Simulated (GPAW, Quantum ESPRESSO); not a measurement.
# SnP (Fm-3m): the Sn K absorption edge, part 2 of 4

Aim: the Sn K edge of SnP (Fm-3m) by two routes, a Lanczos recursion (XSpectra) and a sum over empty bands (GPAW), to see which features are robust.

Quantum ESPRESSO 7.5 and GPAW 26.7.0; core-hole supercells, plane-wave PAW LDA.

So far. Step 2 (The field without a hole (Quantum ESPRESSO)): The mesh shows no gap, so the system is treated as a metal and the core electron is put at the Fermi level (neutral cell). Step 3 (Spectrum without a core hole, Sn atom 1 (Quantum …): Main maxima below 30 eV (height): 7.3 eV (1.10) and 17.5 eV (1.03). A K edge sees empty p states on the absorber.

### Step 6. Supercell with XCH, Sn atom 1 (Quantum ESPRESSO)

Level of this step: plane-wave PAW DFT, LDA, scalar-relativistic, self-consistent field (Quantum ESPRESSO).

The holes are 5.6 Å apart. The excited electron is kept in the cell, where it fills the lowest empty states and screens the hole.

File scf.in:

```
&control
   calculation='scf', prefix='x', pseudo_dir='../pp', outdir='tmp', tprnfor=.true.
/
&system
   ibrav=0, nat=8, ntyp=3, nbnd=48
   ecutwfc=47, ecutrho=280
   occupations='smearing', smearing='mv', degauss=0.015
/
&electrons
   conv_thr=8.0e-08, electron_maxstep=120
   mixing_beta=0.5
/
ATOMIC_SPECIES
Sn0 1.0 Sn.lda-dn-kjpaw-1sch.UPF
Sn 1.0 Sn.lda-dn-kjpaw.UPF
P 1.0 P.lda-nl-kjpaw.UPF
CELL_PARAMETERS angstrom
  0.00000000 0.00000000 5.55867269
  5.55867269 0.00000000 0.00000000
  0.00000000 5.55867269 0.00000000
ATOMIC_POSITIONS crystal
Sn0  0.50000000 0.50000000 0.50000000
Sn   0.50000000 0.00000000 0.00000000
Sn   0.00000000 0.00000000 0.50000000
Sn   0.00000000 0.50000000 0.00000000
P    0.00000000 0.00000000 0.00000000
P    0.00000000 0.50000000 0.50000000
P    0.50000000 0.50000000 0.00000000
P    0.50000000 0.00000000 0.50000000
K_POINTS automatic
5 5 5 0 0 0
```

Started as:

```
> OMP_NUM_THREADS=1 mpirun --oversubscribe --bind-to none -np 4 pw.x -nk 4 -in scf.in > scf.out
```

Numbers of over 12 decimals in the logs are rounded to 6 here.

Output:

```text
     [... banner and references ...]
[banner, memory and clock lines left out]
using ibrav=0 with symmetry is DISCOURAGED, use correct ibrav instead

     G-vector sticks info

     bravais-lattice index     =            0
     lattice parameter (alat)  =      10.5044  a.u.
     unit-cell volume          =    1159.0706 (a.u.)^3
     number of atoms/cell      =            8
     number of atomic types    =            3
     number of electrons       =        77.00
     number of Kohn-Sham states=           48
     kinetic-energy cutoff     =      47.0000  Ry
     charge density cutoff     =     280.0000  Ry
     scf convergence threshold =      8.0E-08
     mixing beta               =       0.5000
     number of iterations used =            8  plain     mixing
     Exchange-correlation= SLA  PZ   NOGX NOGC
                           (   1   1   0   0   0   0   0)

     celldm(1)=  10.504369  celldm(2)=   0.000000  celldm(3)=   0.000000
     celldm(4)=   0.000000  celldm(5)=   0.000000  celldm(6)=   0.000000

     crystal axes: (cart. coord. in units of alat)
               a(1) = (   0.000000   0.000000   1.000000 )
               a(2) = (   1.000000   0.000000   0.000000 )
               a(3) = (   0.000000   1.000000   0.000000 )

     reciprocal axes: (cart. coord. in units 2 pi/alat)
               b(1) = (  0.000000  0.000000  1.000000 )
               b(2) = (  1.000000  0.000000  0.000000 )
               b(3) = (  0.000000  1.000000  0.000000 )

     PseudoPot. #1 for Sn:     Pseudo is Projector augmented-wave + core cor, Zval = 15.0

     PseudoPot. #2 for Sn:     Pseudo is Projector augmented-wave + core cor, Zval = 14.0

[...]
Davidson diagonalization with overlap
     ethr =  1.08E-10,  avg # of iterations =  2.6

     End of self-consistent calculation

          k = 0.0000 0.0000 0.0000 (  6355 PWs)   bands (ev):

   -19.4081 -19.4081 -19.3979 -19.3979 -19.3979 -11.2474 -11.2322 -11.2322
   -11.1935 -11.1935 -11.1935 -11.1789 -11.1789 -11.1784 -11.1706 -11.1706
   -11.1706 -11.1356 -11.1356 -11.1356  -3.2368  -0.2095   0.0531   0.0531
     3.3211   3.8800   3.8800   3.8800   4.8315   4.8315   6.3765   6.3765
     6.3765   6.7187   6.7187   6.7187   8.0040   8.8228   8.8228   8.8228
    12.5751  12.5751  12.5751  15.3786  15.3786  15.3786  15.8318  17.2980

     [... bands of 9 further k-points ...]

     the Fermi energy is    10.2960 ev

!    total energy              =   -1931.23720506 Ry
     total all-electron energy =    -49951.439326 Ry
     estimated scf accuracy    <          8.0E-09 Ry
     smearing contrib. (-TS)   =      -0.00208209 Ry
     internal energy E=F+TS    =   -1931.23512297 Ry

     The total energy is F=E-TS. E is the sum of the following terms:
     one-electron contribution =    -221.18701066 Ry
     hartree contribution      =     167.05912931 Ry
     xc contribution           =    -208.97951990 Ry
     ewald contribution        =    -457.46481804 Ry
     one-center paw contrib.   =   -1210.66290367 Ry

     convergence has been achieved in   9 iterations

     Forces acting on atoms (cartesian axes, Ry/au):

     atom    1 type  1   force =     0.00000000    0.00000000    0.00000000
     atom    2 type  2   force =     0.00000000    0.00000000    0.00000000
     atom    3 type  2   force =     0.00000000    0.00000000    0.00000000
[...]
atom    7 type  3   force =     0.00000000    0.00000000    0.00000000
     atom    8 type  3   force =     0.00000000    0.00000000    0.00000000

     Total force =     0.000000     Total SCF correction =     0.000000

     XML data file, charge density, pseudopotentials, collected wavefunctions
```

Run time: 21 s. Hardware: 4 MPI ranks of Arm Neoverse V2, shared host; peak memory 0.2 GiB; 82 s of CPU time.

Energy with the hole: -679623.954 eV, cores included.

### Step 7. Spectrum with XCH, Sn atom 1 (Quantum ESPRESSO)

The Lanczos recursion gives the spectrum without computing empty bands; each polarisation needs a run of its own on the full k mesh. xe0 is set between filled and empty states, and states below it are cut, here at the Fermi level, which holds the excited electron. The file of filecore holds the core orbital, taken from the hole-free data set.

File xspectra.in:

```
&input_xspectra
   calculation='xanes_dipole', edge='K'
   prefix='x', outdir='tmp', xiabs=1, xe0=10.296
   xonly_plot=.false., x_save_file='xanes.sav'
   xniter=3000, xcheck_conv=20, xerror=0.005
   xcoordcrys=.false., xepsilon(1)=1, xepsilon(2)=0, xepsilon(3)=0
/
&plot
   xnepoint=501, xemin=-10, xemax=70, terminator=.true., cut_occ_states=.true.
   xgamma=0.4
/
&pseudos
   filecore='../Sn.wfc'
/
&cut_occ
   cut_desmooth=0.1, cut_stepl=0.05, cut_stepu=0.05, cut_ierror=1e-5
/
4 4 4 0 0 0
```

Started as:

```
> OMP_NUM_THREADS=1 mpirun --oversubscribe --bind-to none -np 4 xspectra.x -nk 4 -in xspectra.in > xspectra.out
```

Output:

```text
     [... banner and references ...]
Reading input_file

     calculation: xanes_dipole

     xepsilon  [cartesian coordinates]:   1.000000   0.000000   0.000000

     xonly_plot: FALSE
        => complete calculation: Lanczos + spectrum plot

     filecore (core-wavefunction file): ../Sn.wfc

     main plot parameters:
        cut_occ_states: TRUE
        gamma_mode:  constant
        -> using xgamma [eV]:  0.40
        xemin [eV]: -10.00
        xemax [eV]:  70.00
        xnepoint:  501
        xe0 [eV]:  10.296000 (energy zero read in input file)

     WARNING: variable ef_r is obsolete

                      Reading SCF save directory: x.save

     tmp/x.save/

     Exchange-correlation= PZ
                           (   1   1   0   0   0   0   0)

     G-vector sticks info

                           Getting the Fermi energy

     From SCF save directory:
        ehomo [eV]:   10.6507 (highest occupied level)
        elumo [eV]:   10.6948 (lowest occupied level)
        ef    [eV]:   10.6507

     -> ef (in eV) will be written in x_save_file

                           Energy zero of the spectrum

     -> ef will NOT be used as energy zero of the spectrum
       (because xe0 read in input file)

     G-vector sticks info

     bravais-lattice index     =            0
     lattice parameter (alat)  =      10.5044  a.u.
     unit-cell volume          =    1159.0706 (a.u.)^3
     number of atoms/cell      =            8
     number of atomic types    =            3
     number of electrons       =        77.00
     number of Kohn-Sham states=           48
     kinetic-energy cutoff     =      47.0000  Ry
     charge density cutoff     =     280.0000  Ry
     Exchange-correlation= PZ
                           (   1   1   0   0   0   0   0)

     celldm(1)=  10.504369  celldm(2)=   0.000000  celldm(3)=   0.000000
     celldm(4)=   0.000000  celldm(5)=   0.000000  celldm(6)=   0.000000

     crystal axes: (cart. coord. in units of alat)
               a(1) = (   0.000000   0.000000   1.000000 )
               a(2) = (   1.000000   0.000000   0.000000 )
               a(3) = (   0.000000   1.000000   0.000000 )

     reciprocal axes: (cart. coord. in units 2 pi/alat)
               b(1) = (  0.000000  0.000000  1.000000 )
               b(2) = (  1.000000  0.000000  0.000000 )
               b(3) = (  0.000000  1.000000  0.000000 )

     PseudoPot. #1 for Sn:     Pseudo is Projector augmented-wave + core cor, Zval = 15.0

     PseudoPot. #2 for Sn:     Pseudo is Projector augmented-wave + core cor, Zval = 14.0

     ../pp/P.lda-nl-kjpaw.UPF
     Pseudo is Projector augmented-wave + core cor, Zval =  5.0
     Shape of augmentation charge: PSQ
     Using radial grid of 1147 points,  4 beta functions with:
                l(1) =   0
                l(2) =   0
                l(3) =   1
                l(4) =   1
     Q(r) pseudized with 0 coefficients

     atomic species   valence    mass     pseudopotential
     Sn0              15.00     1.00000     Sn( 1.00)
     Sn               14.00     1.00000     Sn( 1.00)
     P                 5.00     1.00000     P ( 1.00)

     48 Sym. Ops., with inversion, found

   Cartesian axes

     site n.     atom                  positions (alat units)
         1        Sn0    tau(   1) = (   0.5000000   0.5000000   0.5000000  )
         2        Sn     tau(   2) = (   0.0000000   0.0000000   0.5000000  )
         3        Sn     tau(   3) = (   0.0000000   0.5000000   0.0000000  )
         4        Sn     tau(   4) = (   0.5000000   0.0000000   0.0000000  )
         5        P      tau(   5) = (   0.0000000   0.0000000   0.0000000  )
         6        P      tau(   6) = (   0.5000000   0.5000000   0.0000000  )
         7        P      tau(   7) = (   0.5000000   0.0000000   0.5000000  )
         8        P      tau(   8) = (   0.0000000   0.5000000   0.5000000  )

     number of k points=    64  Marzari-Vanderbilt smearing, width (Ry)=  0.0150
                       cart. coord. in units 2pi/alat
[...]
k(    4) = (   0.0000000   0.7500000   0.0000000), wk =   0.0312500
        k(    5) = (   0.2500000   0.0000000   0.0000000), wk =   0.0312500
[...]
k(   62) = (   0.7500000   0.2500000   0.7500000), wk =   0.0312500
        k(   63) = (   0.7500000   0.5000000   0.7500000), wk =   0.0312500
        k(   64) = (   0.7500000   0.7500000   0.7500000), wk =   0.0312500

     Dense  grid:    91911 G-vectors     FFT dimensions: (  60,  60,  60)

     Smooth grid:    50541 G-vectors     FFT dimensions: (  45,  45,  45)

     The potential is recalculated from file :
     tmp/x.save/charge-density

     Starting wfcs are   52 atomic wfcs
     Checking if some PAW data can be deallocated...

               Reading core wavefunction file for the absorbing atom

     ../Sn.wfc successfully read

                              Attributing the PAW radii
                     for the absorbing atom [units: Bohr radius]

        PAW proj 1: r_paw(l= 0)= 3.00  (1.5*r_cut)
        PAW proj 2: r_paw(l= 0)= 3.00  (1.5*r_cut)
        PAW proj 3: r_paw(l= 1)= 3.45  (1.5*r_cut)
        PAW proj 4: r_paw(l= 1)= 3.45  (1.5*r_cut)
        PAW proj 5: r_paw(l= 2)= 2.40  (1.5*r_cut)
        PAW proj 6: r_paw(l= 2)= 2.40  (1.5*r_cut)

        NB: The calculation will not necessary use all these r_paw values.
            - For a edge in the electric-dipole approximation,
              only the r_paw(l=1) values are used.
            - For a K edge in the electric-quadrupole approximation,
              only the r_paw(l=2) values are used.

            - For a L2 or L3 edge in the electric-quadrupole approximation,

              all projectors (s, p and d) are used.

                          Starting XANES calculation
                     in the electric dipole approximation

     Method of calculation based on the Lanczos recursion algorithm
        - STEP 1: Construction of a kpoint-dependent Lanczos basis,
          in which the Hamiltonian is tridiagonal (each 'iter'
          corresponds to the calculation of one more Lanczos vector)
        - STEP 2: Calculation of the cross-section as a continued fraction
          averaged over the k-points.

     ... Begin STEP 1 ...

        Radial transition matrix element(s) used in the calculation of the
        initial vector of the Lanczos basis (|tilde{phi}_abs> normalized)
        | For PAW proj. (l=1) #1: radial matrix element =   0.001160904
        | For PAW proj. (l=1) #2: radial matrix element =   0.002120382

NB: the    16 k-point are not all listed below because npool=  4
        |-------------------------------------------------------------
        ! k-point #     1:  ( 0.0000,  0.0000,  0.0000),  0.0312,   1
        |-------------------------------------------------------------
 okvan= T
        |   Norm of the initial Lanczos vector: 0.15720774E-02
        |   Estimated error at iter     20:   1.00678313
        |   Estimated error at iter     40:   0.63982122
        |   Estimated error at iter     60:   0.38075760
        |   Estimated error at iter     80:   0.41829308
        |   Estimated error at iter    100:   0.17139313
[...]
!   => CONVERGED at iter    180 with error=  0.00045025
        |-------------------------------------------------------------
        ! k-point #     2:  ( 0.0000,  0.2500,  0.0000),  0.0312,   1
        |-------------------------------------------------------------
 okvan= T
        |   Norm of the initial Lanczos vector: 0.15720755E-02
[...]
!   => CONVERGED at iter    420 with error=  0.00291330
        |-------------------------------------------------------------
     [... 13 further k-points ...]
        ! k-point #    16:  ( 0.7500,  0.7500,  0.0000),  0.0312,   1
        |-------------------------------------------------------------
 okvan= T
        |   Norm of the initial Lanczos vector: 0.15720748E-02
[...]
|   Estimated error at iter    500:   0.01550572
        |   Estimated error at iter    520:   0.00567435
        |   Estimated error at iter    540:   0.00732327
        !   => CONVERGED at iter    560 with error=  0.00387610

     Results of STEP 1 successfully written in x_save_file
     x_save_file name:
     ->  xanes.sav
     x_save_file version:  2

     ... End STEP 1 ...

     ... Begin STEP 2 ...

     The spectrum is calculated using the following parameters:
        xe0 [eV]:   10.2960
        the occupied states are elimintate from the spectrum
        xemin [eV]: -10.00
        xemax [eV]:  70.00
        xnepoint:  501
        constant broadening parameter [eV]:    0.400
        Core level energy [eV]: -0.2920E+05
         (from electron binding energy of neutral atoms in X-ray data booklet)

     Cross-section successfully written in xanes.dat

     ... End STEP 2 ...

                                END JOB XSpectra
```

Run time: 43 s. Hardware: 4 MPI ranks; peak memory 0.14 GiB.

The Sn K spectrum, Sn atom 1, excited-electron core hole (neutral cell) (energy from the energy zero of the input (xe0, at the border of filled and empty states); intensity scaled to a mean of 1 over the first 20 eV; folded afterwards to Lorentzian half width 4.25 eV; the points at xe0, where the cut of filled states can leave a spike, are interpolated):

```tsv
E (eV)	intensity
-2.0	0.47
-1.5	0.52
-1.0	0.57
-0.5	0.63
0.0	0.69
0.5	0.75
1.0	0.81
1.5	0.87
2.0	0.93
2.5	0.98
3.0	1.02
3.5	1.05
4.0	1.08
4.5	1.09
5.0	1.10
5.5	1.10
6.0	1.10
6.5	1.09
7.0	1.07
7.5	1.06
8.0	1.04
8.5	1.03
9.0	1.02
9.5	1.01
10.0	1.00
10.5	1.00
11.0	1.00
11.5	1.00
12.0	0.99
12.5	0.99
13.0	1.00
13.5	1.00
14.0	1.00
14.5	1.00
15.0	1.00
15.5	1.01
16.0	1.01
16.5	1.01
17.0	1.01
17.5	1.00
18.0	1.00
18.5	0.99
19.0	0.98
19.5	0.97
20.0	0.96
20.5	0.95
21.0	0.95
21.5	0.94
22.0	0.94
22.5	0.94
23.0	0.94
23.5	0.95
24.0	0.96
24.5	0.97
25.0	0.98
25.5	1.00
26.0	1.01
26.5	1.03
27.0	1.04
27.5	1.05
28.0	1.06
28.5	1.07
29.0	1.07
29.5	1.08
30.0	1.09
30.5	1.09
31.0	1.10
31.5	1.10
32.0	1.11
```

Main maxima below 30 eV (height): 5.4 eV (1.10). 

### Step 8. The field without a hole (GPAW)

The second program starts from its own ground state, on the same cell and functional.

File scf.py:

```python
import numpy as np
from ase import Atoms
from ase.parallel import parprint, paropen
from gpaw import GPAW, PW, FermiDirac, Mixer, MixerDif, setup_paths
from gpaw.test import gen
setup_paths.insert(0, '.')
gen('Sn', name='nch1s', xcname='LDA', corehole=(1, 0, 0), write_xml=True)
from gpaw.mpi import world
world.barrier()

atoms = Atoms('SnP',
    cell=[[0, 2.77933635, 2.77933635],
     [2.77933635, 0, 2.77933635],
     [2.77933635, 2.77933635, 0]],
    scaled_positions=[[0.5, 0.5, 0.5],
     [0, 0, 0]],
    pbc=True)
atoms.calc = calc = GPAW(legacy_gpaw=True, mode=PW(500, force_complex_dtype=True), xc='LDA', setups={0: 'nch1s'},
    kpts={'size': (8, 8, 8), 'gamma': True}, occupations=FermiDirac(0.05),
    charge=0, mixer=Mixer(0.1, 5, 50), maxiter=150,
    convergence={'density': 0.0001, 'eigenstates': 1e-6}, txt='scf.txt')
energy = atoms.get_potential_energy() + calc.get_reference_energy()
ef = calc.get_fermi_level()
out = dict(energy=energy, fermi=ef, forces=atoms.get_forces().tolist())
parprint(f'all-electron energy {energy:.4f} eV, Fermi level {ef:.4f} eV')
ev = np.array([[calc.get_eigenvalues(k, s) for k in range(len(calc.get_ibz_k_points()))] for s in range(calc.get_number_of_spins())])
out['homo'], out['lumo'], out['counts'] = ev[ev < ef].max(), ev[ev > ef].min(), sorted(set((ev < ef).sum((0, 2)).tolist()))
out['filled'] = (ev[:, 0] < ef).sum(1).tolist()
import json
with paropen('out.json', 'w') as f:
    json.dump(out, f)
```

Started as:

```
> OMP_NUM_THREADS=1 mpirun -n 4 gpaw python scf.py
```

Output:

```text
Input parameters:
  convergence: {density: 0.0001,
                eigenstates: 1e-06}
  kpts: {gamma: True,
         size: (8, 8, 8)}
  maxiter: 150
  mixer: {backend: pulay,
          beta: 0.1,
          method: separate,
          nmaxold: 5,
          weight: 50}
  mode: {ecut: 500.0,
         force_complex_dtype: True,
         name: pw}
  occupations: {fixmagmom: False,
                name: fermi-dirac,
[...]
*s    :     0.603157
5p(2) :    -0.142200     1.024228
*p    :     0.857800
4d(10):    -0.952163     0.215312
*d    :     0.047837
--------------------------------

Diagonalizing with gridspacing h=0.050

state   all-electron     PAW
-------------------------------
5s:      -0.396843    -0.397377
5p:      -0.142200    -0.142842
4d:      -0.952163    -0.953074
*f:                    0.066259
-------------------------------
all-electron energy -177149.0003 eV, Fermi level 7.2075 eV
[key lines of the parts left out:]
Converged after 9 iterations.
Dipole moment: (-0.000000, -0.000000, -0.000000) |e|*Ang
Free energy:    -10.811895
Fermi level: 7.20751
```

The mesh shows no gap, so the system is treated as a metal and the core electron is put at the Fermi level (neutral cell).

[end of part 2 of 4]

[Banner, clock and machine lines of the logs are left out without a mark of their own.]

[Logs are printed without paths, hosts, clocks, repeated set-up lines and the standing remarks that a program may print on its own settings, such as how far it seeks lower states.]

[Hosts, paths, dates, database ids (printed as entryN), source tags and the programs' standing remarks are cut or masked in the printed files.]

[Lists of maxima count a maximum above −3 eV only where it reaches 4 % of the highest in the window and stands out from its surroundings by 2 % of it (1.5 % where it reaches 55 %); shoulders and weaker maxima are passed over, and of the rest the first, up to two pre-edge ones and the few strongest are named.]
